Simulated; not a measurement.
# BaS: band edges, effective masses and transport

Wanted: the gap, valleys, effective masses and constant-relaxation-time transport of BaS.

Method: DFT PBE, scalar-relativistic, plane waves, PseudoDojo norm-conserving pseudopotentials.

### 1. The structure

Symmetry: Fm-3m, No. 225, cubic system. The conventional cell has a = 6.388 Å, b = 6.388 Å, c = 6.388 Å, α = 90.00°, β = 90.00°, γ = 90.00°. Nearest to Ba lie 6 S at 3.19 Å. S has 6 Ba at 3.19 Å nearest. Farther neighbours and most contacts between anions are not listed.

### 2. A first look on a coarse mesh

A coarse mesh with broad smearing shows cheaply whether there is a gap and how far the cell is from rest. The later settings follow from it.

File input.yaml:

```yaml
crystal:
  lattice:
    - [0.0, 3.19375, 3.19375]
    - [3.19375, 0.0, 3.19375]
    - [3.19375, 3.19375, 0.0]
  atoms:
    - { symbol: Ba, position: [0.0, 0.0, 0.0] }
    - { symbol: S, position: [0.5, 0.5, 0.5] }
kpoints:
  mp_grid: { grid: [6, 6, 6] }
hamiltonian:
  xc: pbe
  pseudopotentials: { kind: nc, accuracy: standard }
scf:
  occupations: { method: gaussian, width: 0.1 }
output:
  forces: true
  stress: true
  eigenvalues: true
```

Command:

```sh
> dft run input.yaml --threads 4 --pin off --max-ram 9216MiB --backend cpu --events-out ev --progress --plain --runs-dir out
```

Numbers of over 12 decimals in the logs are rounded to 6 here.

The program printed:

```text
Engine: dft, x86_64-unknown-linux-gnu
Pseudopotentials: kind: nc
Pseudopotential: Ba, nc, valence charge 10, recommended cutoff 770 eV (normal), Ba.nc.paw (PseudoDojo's, or run here from an input of PseudoDojo's; its table is named by hamiltonian.pseudopotentials.accuracy)
Pseudopotential: S, nc, valence charge 6, recommended cutoff 770 eV (normal), S.nc.paw (PseudoDojo's, or run here from an input of PseudoDojo's; its table is named by hamiltonian.pseudopotentials.accuracy)
Functional definition: PBE
  parameter kappa = 0.804
  parameter beta = 0.066725
  exchange = pbe_x(kappa = kappa, mu = beta*pi^2/3)
  correlation = pbe_c(beta = beta)
Crystal: 2 atoms, lattice volume = 65.153 Å³
Basis set: ecut = 770 eV, 3143 PW (Γ), exchange–correlation on 90×90×90 points (8 copies of the dense FFT grid, shifted against one another)
Bands: 12, of which v1, the nominal top of the filled ones, is band 8 counted from 1 (7 counted from 0)
Symmetry: 48 space group operations
Space group: Fm-3m (ITA 225), of the structure as read, at distance tolerance 4.0e-5 Å
k-points: 16 of 216
Non-local potential: Ba, projectors of the file, l = 0: 2, l = 1: 2, l = 2: 2, l = 3: 2
Non-local potential: S, projectors of the file, l = 0: 2, l = 1: 2, l = 2: 2
Initial density: superposition of atomic densities (chi_scale 0.1, normalization cell, long waves kept (reshape's long-wave potential 0.00 eV rms))
Initial wavefunctions: pseudopotential atomic-orbital guess
Functional: x = pbe(κ = 0.804, μ = 0.219515), c = pbe(β = 0.066725)
SCF iter   1: F=—  HF=-1065.644418 eV  |F-HF|=—  |Δ(HF+E_count)|=         —  Δρ=2.20e-2  dr2=4.86e-1  ethr=3.10e-3  ⟨swp⟩=13.4  Hψ=2268  notcnv=0
preconditioner: auto → none  [insulator: Δε(μ)=1.830 eV  Ē_g=11.928 eV  σ=0.100 eV  W_gap=1.00  n_scr=14 (ndim 8)  ℏωp=17.2 eV  f_vac=0.000  D(μ)=0.00/eV (n_scr^D=0)  ε∞_Penn≈3.1]
SCF iter   2: F=—  HF=-1065.543036 eV  |F-HF|=—  |Δ(HF+E_count)|=   1.01e-1  Δρ=9.07e-3  dr2=9.11e-2  ethr=3.04e-3  ⟨swp⟩=3.8  Hψ=556  notcnv=0
SCF iter   3: F=—  HF=-1065.554087 eV  |F-HF|=—  |Δ(HF+E_count)|=   1.11e-2  Δρ=4.77e-3  dr2=1.62e-2  ethr=5.69e-4  ⟨swp⟩=2.1  Hψ=305  notcnv=0
SCF iter   4: F=—  HF=-1065.557533 eV  |F-HF|=—  |Δ(HF+E_count)|=   3.45e-3  Δρ=8.83e-4  dr2=7.22e-4  ethr=1.01e-4  ⟨swp⟩=2.1  Hψ=268  notcnv=0
SCF iter   5: F=—  HF=-1065.558139 eV  |F-HF|=—  |Δ(HF+E_count)|=   6.07e-4  Δρ=1.34e-4  dr2=7.23e-6  ethr=4.52e-6  ⟨swp⟩=2.5  Hψ=305  notcnv=0
SCF iter   6: F=—  HF=-1065.558178 eV  |F-HF|=—  |Δ(HF+E_count)|=   3.89e-5  Δρ=2.11e-5  dr2=6.18e-7  ethr=4.52e-8  ⟨swp⟩=3.4  Hψ=393  notcnv=0
SCF iter   7: F=-1065.558178 eV  HF=-1065.558178 eV  |F-HF|=1.56e-8  |Δ(HF+E_count)|=   2.04e-7  Δρ=4.60e-6  dr2=2.22e-8  ethr=6.25e-10  ⟨swp⟩=12.5  Hψ=1578  notcnv=0
SCF 1 converged in 7 iterations: F = -1065.558178 eV  dr2 = 2.22e-8
SCF converged after 7 iterations
Free energy (F): -1065.558178 eV
Harris-Foulkes:  -1065.558178 eV  (|F-HF|=1.56e-8)
Internal energy: -1065.558178 eV  (E = F + TS)
E sigma→0 (E₀):  -1065.558178 eV
Fermi energy:    6.943373 eV
--- Per-component energies (eV) ---
  E_band       = -50.274016
  E_kinetic    = 284.349723
  E_local      = -504.829394  (includes V_loc(G=0)·N_el)
  E_nonlocal   = 145.938120
  E_hartree    = 125.271090
  E_xc         = -266.050152
  E_vxc        = -226.273049  (∫ρ·V_xc dr)
  E_ewald      = -850.237565
  E_smearing   = -0.000000  (= −TS)
  E_closure    = 0.000000  (closes the sum)
  Σ components = -1065.558178   (vs F -1065.558178, Δ=0.00e0)
--- Forces (eV/Å), atoms counted from 1 ---
  atom   1  Ba    -0.00000000     0.00000000    -0.00000000
  atom   2  S      0.00000000    -0.00000000     0.00000000
  max |Σ_I F_I| component: 4.27e-30 eV/Å
--- Stress (GPa, compression-positive) ---
        0.780774      -0.000000      -0.000000
        0.000000       0.780774       0.000000
       -0.000000      -0.000000       0.780774
  P = ⅓ Tr σ = 0.7808 GPa (7.808 kbar)
--- Band table (eV; the first three rows and the last of 16) ---
  k-point 0: bands = [... 4 lower, -4.4520, 5.8390, 5.8390, 5.8390, 9.5246, 9.8086, 9.8086, 9.8086]
  k-point 1: bands = [... 4 lower, -3.9669, 5.2201, 5.5243, 5.5243, 9.8074, 10.1948, 10.1948, 10.4838]
  k-point 2: bands = [... 4 lower, -3.4186, 4.3412, 5.0314, 5.0314, 10.3055, 11.2390, 11.2390, 11.9426]
  k-point 15: bands = [... 4 lower, -3.9314, 4.9955, 5.3804, 5.5101, 9.0929, 11.3470, 12.1028, 12.8650]
```

Elapsed: 2.5 s, on 4 threads of Intel Xeon at 2.50GHz (Skylake/Cascade Lake), shared host; peak memory 0.39 GiB.

Reading the cycles: dr2 is the Hartree energy of the density residual (eV), the measure of convergence; HF is the Harris–Foulkes estimate of the energy, which meets the free energy F at convergence.

Numbers from this step:

```
free energy                         : -1065.5582 eV
pressure                            : 0.7808 GPa
energy per atom                     : -532.7791 eV
volume per atom                     : 32.58 Å³/atom
VBM k                               : 0, 0, 0
CBM k                               : 0, -0.5, -0.5
gap on the ground-state mesh        : 2.209 eV
direct gap on the ground-state mesh : 2.315 eV
```

The cell starts near rest (0.8 GPa), and the mesh shows a gap of 2.21 eV.

### 3. Relaxing the structure

Band edges move by tens of meV for each per cent of volume, so cell and ions are relaxed before anything is read from the bands.

input.yaml, the sections that differ from step 2:

```yaml
kpoints:
  mp_grid: { grid: [8, 8, 8] }
scf:
  occupations: { method: gaussian, width: 0.02 }
relax:
  adjacent_minimum: "off"
  f_tol: 0.005
  max_steps: 80
  cell: { stress_tol: 0.05 }
# crystal, hamiltonian, output: as in step 2
```

The program printed:

```text
[...]
Crystal: 2 atoms, lattice volume = 65.153 Å³
Basis set: ecut = 770 eV, 3143 PW (Γ), exchange–correlation on 90×90×90 points (8 copies of the dense FFT grid, shifted against one another)
Bands: 12, of which v1, the nominal top of the filled ones, is band 8 counted from 1 (7 counted from 0)
Symmetry: 48 space group operations
[...]
k-points: 29 of 512
[...]
SCF iter   1: F=—  HF=-1065.644669 eV  |F-HF|=—  |Δ(HF+E_count)|=         —  Δρ=2.19e-2  dr2=4.86e-1  ethr=3.10e-3  ⟨swp⟩=15.3  Hψ=4552  notcnv=0
[...]
SCF iter   7: F=-1065.558319 eV  HF=-1065.558319 eV  |F-HF|=6.35e-9  |Δ(HF+E_count)|=   1.17e-7  Δρ=3.56e-6  dr2=1.06e-8  ethr=6.25e-10  ⟨swp⟩=11.8  Hψ=2660  notcnv=0
SCF 1 converged in 7 iterations: F = -1065.558319 eV  dr2 = 1.06e-8
relax step   1: F+E_penalty+E_count = -1065.55831910 eV  Δ(F+E_penalty+E_count) = +0.000e0 eV  max|allowed force component| = 3.270e-30 eV/Å  Δτ_max = 0.0000 Å  P = +0.779 GPa  Ω = 65.153 Å³  (7 SCF iters, dr2 threshold 1.00e-7 eV, accepted)
Crystal: 2 atoms, lattice volume = 66.665 Å³
Basis set: ecut = 770 eV, 3287 PW (Γ), exchange–correlation on 90×90×90 points (8 copies of the dense FFT grid, shifted against one another)
[...]
iter 1 solved again at ethr=2.00e-6 eV; its pass at ethr=3.10e-3 eV (dr2=3.20e-4 eV) is discarded
[...]
SCF iter   4: F=-1065.560901 eV  HF=-1065.560901 eV  |F-HF|=2.82e-7  |Δ(HF+E_count)|=   1.31e-5  Δρ=1.42e-5  dr2=1.70e-7  ethr=1.25e-9  ⟨swp⟩=8.9  Hψ=2853  notcnv=0
SCF 2 converged in 4 iterations: F = -1065.560901 eV  dr2 = 1.70e-7
relax step   2: F+E_penalty+E_count = -1065.56090131 eV  Δ(F+E_penalty+E_count) = -2.582e-3 eV  max|allowed force component| = 3.655e-29 eV/Å  Δτ_max = 0.0000 Å  P = -0.208 GPa  Ω = 66.665 Å³  energy of the carried Pulay correction = -1.973e-5 eV  (4 SCF iters, dr2 threshold 2.00e-7 eV, accepted)
Crystal: 2 atoms, lattice volume = 66.340 Å³
Basis set: ecut = 770 eV, 3215 PW (Γ), exchange–correlation on 90×90×90 points (8 copies of the dense FFT grid, shifted against one another)
[...]
SCF iter   4: F=-1065.561122 eV  HF=-1065.561122 eV  |F-HF|=1.23e-8  |Δ(HF+E_count)|=   3.58e-7  Δρ=3.41e-6  dr2=9.01e-9  ethr=6.75e-10  ⟨swp⟩=9.0  Hψ=2350  notcnv=0
SCF 3 converged in 4 iterations: F = -1065.561122 eV  dr2 = 9.01e-9
relax step   3: F+E_penalty+E_count = -1065.56112222 eV  Δ(F+E_penalty+E_count) = -2.209e-4 eV  max|allowed force component| = 2.156e-29 eV/Å  Δτ_max = 0.0000 Å  P = -0.006 GPa  Ω = 66.340 Å³  energy of the carried Pulay correction = -1.554e-5 eV  (4 SCF iters, dr2 threshold 1.08e-7 eV, accepted)
[...]
SCF iter   1: F=—  HF=-1065.561111 eV  |F-HF|=—  |Δ(HF+E_count)|=         —  Δρ=4.84e-6  dr2=1.27e-8  ethr=2.44e-6  ⟨swp⟩=4.7  Hψ=5562  notcnv=0
eigensolver tolerance schedule: the retry pair's looser diagonalisation over-reported the residual by 30686.42 of it (diagonalisation noise at an unbounded share of the residual, at the tolerance the schedule requests for it); recorded, not acted on — ethr = c·dr2/N_el stays at c = 1.0e-1
[...]
SCF iter   2: F=—  HF=-1065.561140 eV  |F-HF|=—  |Δ(HF+E_count)|=   2.83e-5  Δρ=3.26e-6  dr2=6.16e-9  ethr=7.96e-11  ⟨swp⟩=5.1  Hψ=1052  notcnv=0
[...]
SCF iter   7: F=-1065.561140 eV  HF=-1065.561140 eV  |F-HF|=2.27e-13  |Δ(HF+E_count)|=  1.82e-12  Δρ=1.19e-8  dr2=6.02e-14  ethr=1.00e-12  ⟨swp⟩=9.7  Hψ=2310  notcnv=0
SCF 4 converged in 7 iterations: F = -1065.561140 eV  dr2 = 6.02e-14
relax step   4: F+E_penalty+E_count = -1065.56113963 eV  Δ(F+E_penalty+E_count) = -1.741e-5 eV  max|allowed force component| = 2.682e-29 eV/Å  Δτ_max = 0.0000 Å  P = -0.006 GPa  Ω = 66.340 Å³  stress off target by 5.54e-3 GPa  SCF on the basis re-selected at this cell (its energy is not comparable with the rows above)  (7 SCF iters)
basis re-selected at this cell: Δ(F+E_penalty+E_count) = -1.741e-5 eV, ΔP = +0.000 GPa vs the last step (what re-selecting the basis moved, of the pressure what is left beyond the Pulay correction that the steps carried, after the strain that the cell walked since its last selection, with what the two solves' SCF thresholds leave and, on support functions, any second-order correction that the steps lacked; it is no m [...]
SCF converged after 7 iterations
Free energy (F): -1065.561140 eV
[...]
Internal energy: -1065.561140 eV  (E = F + TS)
E sigma→0 (E₀):  -1065.561140 eV
Fermi energy:    6.787106 eV
[...]
--- Stress (GPa, compression-positive) ---
       -0.005541      -0.000000      -0.000000
        0.000000      -0.005541      -0.000000
       -0.000000       0.000000      -0.005541
  P = ⅓ Tr σ = -0.0055 GPa (-0.055 kbar)
--- Band table (eV; the first three rows and the last of 29) ---
  k-point 0: bands = [... 4 lower, -4.5972, 5.6698, 5.6698, 5.6698, 9.2641, 9.6328, 9.6328, 9.6328]
  k-point 1: bands = [... 4 lower, -4.3067, 5.2887, 5.4845, 5.4845, 9.5897, 9.8488, 9.8488, 9.8634]
  k-point 2: bands = [... 4 lower, -3.8699, 4.5938, 5.1103, 5.1103, 9.7816, 10.4568, 10.4568, 11.0250]
  k-point 28: bands = [... 4 lower, -4.0046, 4.6378, 5.2323, 5.2323, 9.9530, 9.9530, 11.9455, 12.5114]
--- Relaxed structure (3 steps of the walk, 3 accepted, 1 SCFs on fresh bases) ---
  F+E_penalty+E_count = -1065.56113963 eV   max|allowed force component| = 2.682e-29 eV/Å   (the final SCF, on the basis selected at the relaxed cell)
  cell:  # Å, volume = 66.3404 Å³
    - [0, 3.213040, 3.213040]
    - [3.213040, 0, 3.213040]
    - [3.213040, 3.213040, 0]
  atoms:
    - { symbol: Ba, position: [0, 0, 0] }
    - { symbol: S, position: [0.500000, 0.500000, 0.500000] }
```

Elapsed: 14 s, on 4 threads; peak memory 0.45 GiB; 42 s of CPU time.

The steps of the relaxation:

| step | energy less that of the first step (eV) | largest force component (eV/Å) | pressure (GPa) | volume (Å³) |
| --- | --- | --- | --- | --- |
| 1 | 0.0000 | 0.0000 | 0.78 | 65.15 |
| 2 | -0.0026 | 0.0000 | -0.21 | 66.66 |
| 3 | -0.0028 | 0.0000 | -0.01 | 66.34 |
| 4* | -0.0028 | 0.0000 | -0.01 | 66.34 |

Relaxation steps marked * repeat the geometry before them on a plane-wave basis chosen anew for their cell, so energy and pressure can jump there.

Forces are held to the 48 operations that the run works with; a distortion that breaks them can't arise in this run.

| conventional cell, symmetrised | before | after | change |
| --- | --- | --- | --- |
| a (Å) | 6.388 | 6.426 | +0.6 % |
| b (Å) | 6.388 | 6.426 | +0.6 % |
| c (Å) | 6.388 | 6.426 | +0.6 % |
| volume (Å³/atom) | 32.58 | 33.17 | +1.8 % |

Final coordinates:

```xyz
2
Lattice="0.0000 3.2130 3.2130 3.2130 0.0000 3.2130 3.2130 3.2130 0.0000" Properties=species:S:1:pos:R:3 pbc="T T T"
Ba    0.0000    0.0000    0.0000
S     3.2130    3.2130    3.2130
```

This step gave:

```yaml
free_energy: -1065.5611 eV
pressure: -0.005541 GPa
energy_per_atom: -532.7806 eV
volume_per_atom: 33.17 Å³/atom
gap_on_the_ground_state_mesh: 2.235 eV
direct_gap_on_the_ground_state_mesh: 2.351 eV
```

The relaxation ends with a pressure of -0.01 GPa.

### 4. Tight relaxation

The runs that follow take small differences, which need a base closer to rest than an ordinary relaxation gives.

input.yaml, the sections that differ from step 3:

```yaml
crystal:
  lattice:
    - [0.0, 3.2130399784, 3.2130399784]
    - [3.2130399784, 0.0, 3.2130399784]
    - [3.2130399784, 3.2130399784, 0.0]
  atoms:
    - { symbol: Ba, position: [0.0, 0.0, 0.0] }
    - { symbol: S, position: [0.5, 0.5, 0.5] }
scf:
  occupations: { method: fixed }
relax:
  adjacent_minimum: "off"
  f_tol: 0.001
  max_steps: 60
  cell: { stress_tol: 0.01 }
# kpoints, hamiltonian, output: as in step 3
```

The program printed:

```text
[...]
Crystal: 2 atoms, lattice volume = 66.340 Å³
Basis set: ecut = 770 eV, 3215 PW (Γ), exchange–correlation on 90×90×90 points (8 copies of the dense FFT grid, shifted against one another)
Bands: 12, of which v1, the nominal top of the filled ones, is band 8 counted from 1 (7 counted from 0)
Symmetry: 48 space group operations
[...]
k-points: 29 of 512
[...]
k-point 28: bands = [... 4 lower, -4.0046, 4.6378, 5.2323, 5.2323, 9.9530, 9.9530, 11.9455, 12.5114]
--- Relaxed structure (1 steps of the walk, 1 accepted, 1 SCFs on fresh bases) ---
[...]
cell:  # Å, volume = 66.3404 Å³
    - [0.0, 3.2130399784, 3.2130399784]
    - [3.2130399784, 0.0, 3.2130399784]
    - [3.2130399784, 3.2130399784, 0.0]
  atoms:
    - { symbol: Ba, position: [0.0, 0.0, 0.0] }
    - { symbol: S, position: [0.500000, 0.500000, 0.500000] }
[key lines of the parts left out:]
SCF converged after 6 iterations
Free energy (F): -1065.561140 eV
Fermi energy:    5.669775 eV
P = ⅓ Tr σ = -0.0055 GPa (-0.055 kbar)
```

Wall time 8.3 s (4 threads); peak memory 0.45 GiB.

Little changed from the start: no atom moved by 0.005 Å and no cell edge by 0.1 %.

### 5. Bands over the whole zone

A mesh of 14×14×14 points at fixed density shows where the extrema lie and feeds the interpolation.

input.yaml, the sections that differ from step 4:

```yaml
kpoints:
  mp_grid: { grid: [8, 8, 8] }
  band_path:
    path:
      - [[0.0, 0.0, 0.0], [0.5, 0.0, 0.5], [0.625, 0.25, 0.625]]
      - [[0.375, 0.375, 0.75], [0.0, 0.0, 0.0], [0.5, 0.5, 0.5], [0.5, 0.25, 0.75], [0.5, 0.0, 0.5]]
    npoints: 8
scf:
  occupations: { method: gaussian, width: 0.01 }
  n_extra_bands: 8
output:
  eigenvalues: true
  boltztrap: { nscf_kmesh: [14, 14, 14] }
checkpoint:
  read: start.run
  write: ck
  compress: false
  write_wavefunctions: false
  write_every: 100000
# crystal, hamiltonian: as in step 4
# relax: removed
```

The program printed:

```text
Warning: checkpoint.read: basis.xc_grid differs: saved 2, current 1 (points along each axis for each point of the dense box; where the key is left out runs that use forces, runs that use the stress, dielectric runs by a finite field, finite-displacement phonons, runs of phonons.displacement_patterns under a GGA or a meta-GGA, phonons by method: dfpt, dielectric runs by the response, runs on support functions, runs on [...]
[...]
Crystal: 2 atoms, lattice volume = 66.340 Å³
Basis set: ecut = 770 eV, 3215 PW (Γ)
Bands: 16, of which v1, the nominal top of the filled ones, is band 8 counted from 1 (7 counted from 0)
Symmetry: 48 space group operations
[...]
k-points: 29 of 512
[...]
SCF iter   3: F=-1065.561140 eV  HF=-1065.561140 eV  |F-HF|=1.99e-8  |Δ(HF+E_count)|=   3.52e-8  Δρ=4.55e-6  dr2=2.40e-8  ethr=4.82e-10  ⟨swp⟩=1.3  Hψ=1136  notcnv=0
SCF 1 converged in 3 iterations: F = -1065.561140 eV  dr2 = 2.40e-8
NSCF: frozen V_eff on 50 k-points
[...]
SCF converged after 3 iterations
Free energy (F): -1065.561140 eV
[...]
Internal energy: -1065.561140 eV  (E = F + TS)
E sigma→0 (E₀):  -1065.561140 eV
Fermi energy:    6.787151 eV
[...]
--- Band table (eV; the first three rows and the last of 29) ---
  k-point 0: bands = [... 4 lower, -4.5970, 5.6699, 5.6699, 5.6699, 9.2641, 9.6327, 9.6327, 9.6327, ... 4 higher]
  k-point 1: bands = [... 4 lower, -4.3066, 5.2888, 5.4846, 5.4846, 9.5896, 9.8488, 9.8488, 9.8634, ... 4 higher]
  k-point 2: bands = [... 4 lower, -3.8698, 4.5939, 5.1104, 5.1104, 9.7816, 10.4568, 10.4568, 11.0250, ... 4 higher]
  k-point 28: bands = [... 4 lower, -4.0045, 4.6379, 5.2324, 5.2324, 9.9530, 9.9530, 11.9455, 12.5114, ... 4 higher]
```

Wall time 14 s (4 threads); peak memory 0.43 GiB; 50 s of CPU time.

The electronic bands at the labelled points (eV, zero at the Fermi level of the run; v1 is the highest filled band, c1 the lowest empty one):

| point | v3 | v2 | v1 | c1 | c2 | c3 | c4 |
| --- | --- | --- | --- | --- | --- | --- | --- |
| Γ | -1.12 | -1.12 | -1.12 | 2.48 | 2.85 | 2.85 | 2.85 |
| halfway | -2.32 | -1.26 | -1.26 | 1.78 | 3.58 | 4.22 | 4.59 |
| X | -1.59 | -1.23 | -1.23 | 1.12 | 4.86 | 4.89 | 6.39 |
| halfway | -1.59 | -1.49 | -1.37 | 1.43 | 5.18 | 5.20 | 5.63 |
| U | -1.99 | -1.66 | -1.60 | 2.23 | 4.75 | 5.45 | 5.57 |
| jump to K | -1.99 | -1.66 | -1.60 | 2.23 | 4.75 | 5.45 | 5.57 |
| halfway | -2.43 | -1.92 | -1.41 | 2.96 | 3.63 | 3.88 | 4.76 |
| Γ | -1.12 | -1.12 | -1.12 | 2.48 | 2.85 | 2.85 | 2.85 |
| halfway | -2.19 | -1.68 | -1.68 | 2.99 | 3.67 | 3.67 | 4.24 |
| L | -2.94 | -2.10 | -2.10 | 4.39 | 4.46 | 5.22 | 5.22 |
| halfway | -2.50 | -1.90 | -1.82 | 3.55 | 3.74 | 5.51 | 5.69 |
| W | -2.15 | -1.55 | -1.55 | 3.17 | 3.17 | 5.16 | 5.72 |
| halfway | -1.73 | -1.60 | -1.39 | 1.73 | 4.96 | 4.99 | 5.74 |
| X | -1.59 | -1.23 | -1.23 | 1.12 | 4.86 | 4.89 | 6.39 |

The electronic bands as a text plot (rows in eV, shown from -2.9 to 3.7 only):

```
    3.6 |+    ++            ++  +++   ++   ++  +      ++   +
    3.3 |  +++                ++ ++++      + ++        +++
    3.1 | +++              +    +  +++   ++ +            ++
    2.8 |++                      +++++++++++               +
    2.5 |+ ++                         +++                   +
    2.2 |    +            +
    1.9 |                +
    1.7 |     ++        +                                    +
    1.4 |       +++    +                                      ++
    1.1 |          ++++                                         +
    0.8 |
    0.5 |
    0.3 |
    0.0 |
   -0.3 |
   -0.6 |
   -0.8 |
   -1.1 |*******  ****             ******                       *
   -1.4 | *     **    ***     ********   ***               ******
   -1.7 |  **      ***********   ****       *          **********
   -2.0 |         *      ********          * **********     *
   -2.2 |    *****         *     **         *          *****
   -2.5 |                   *****            **       *
   -2.8 |                                      *******
         Γ           X  U|K            Γ         L        W     X
```

On this path the gap is indirect, 2.23 eV, with the valence top at Γ and the conduction bottom at X. The least direct gap is 2.35 eV.

(Part 1 of 2 ends here.)

[Launcher and loader lines and one remark on files are left out of these logs.]

[Logs are printed without paths, hosts, clocks, repeated set-up lines and the standing remarks that a program may print on its own settings, such as how far it seeks lower states.]

[Hosts, paths, dates, database ids (printed as entryN), source tags and the programs' standing remarks are cut or masked in the printed files.]
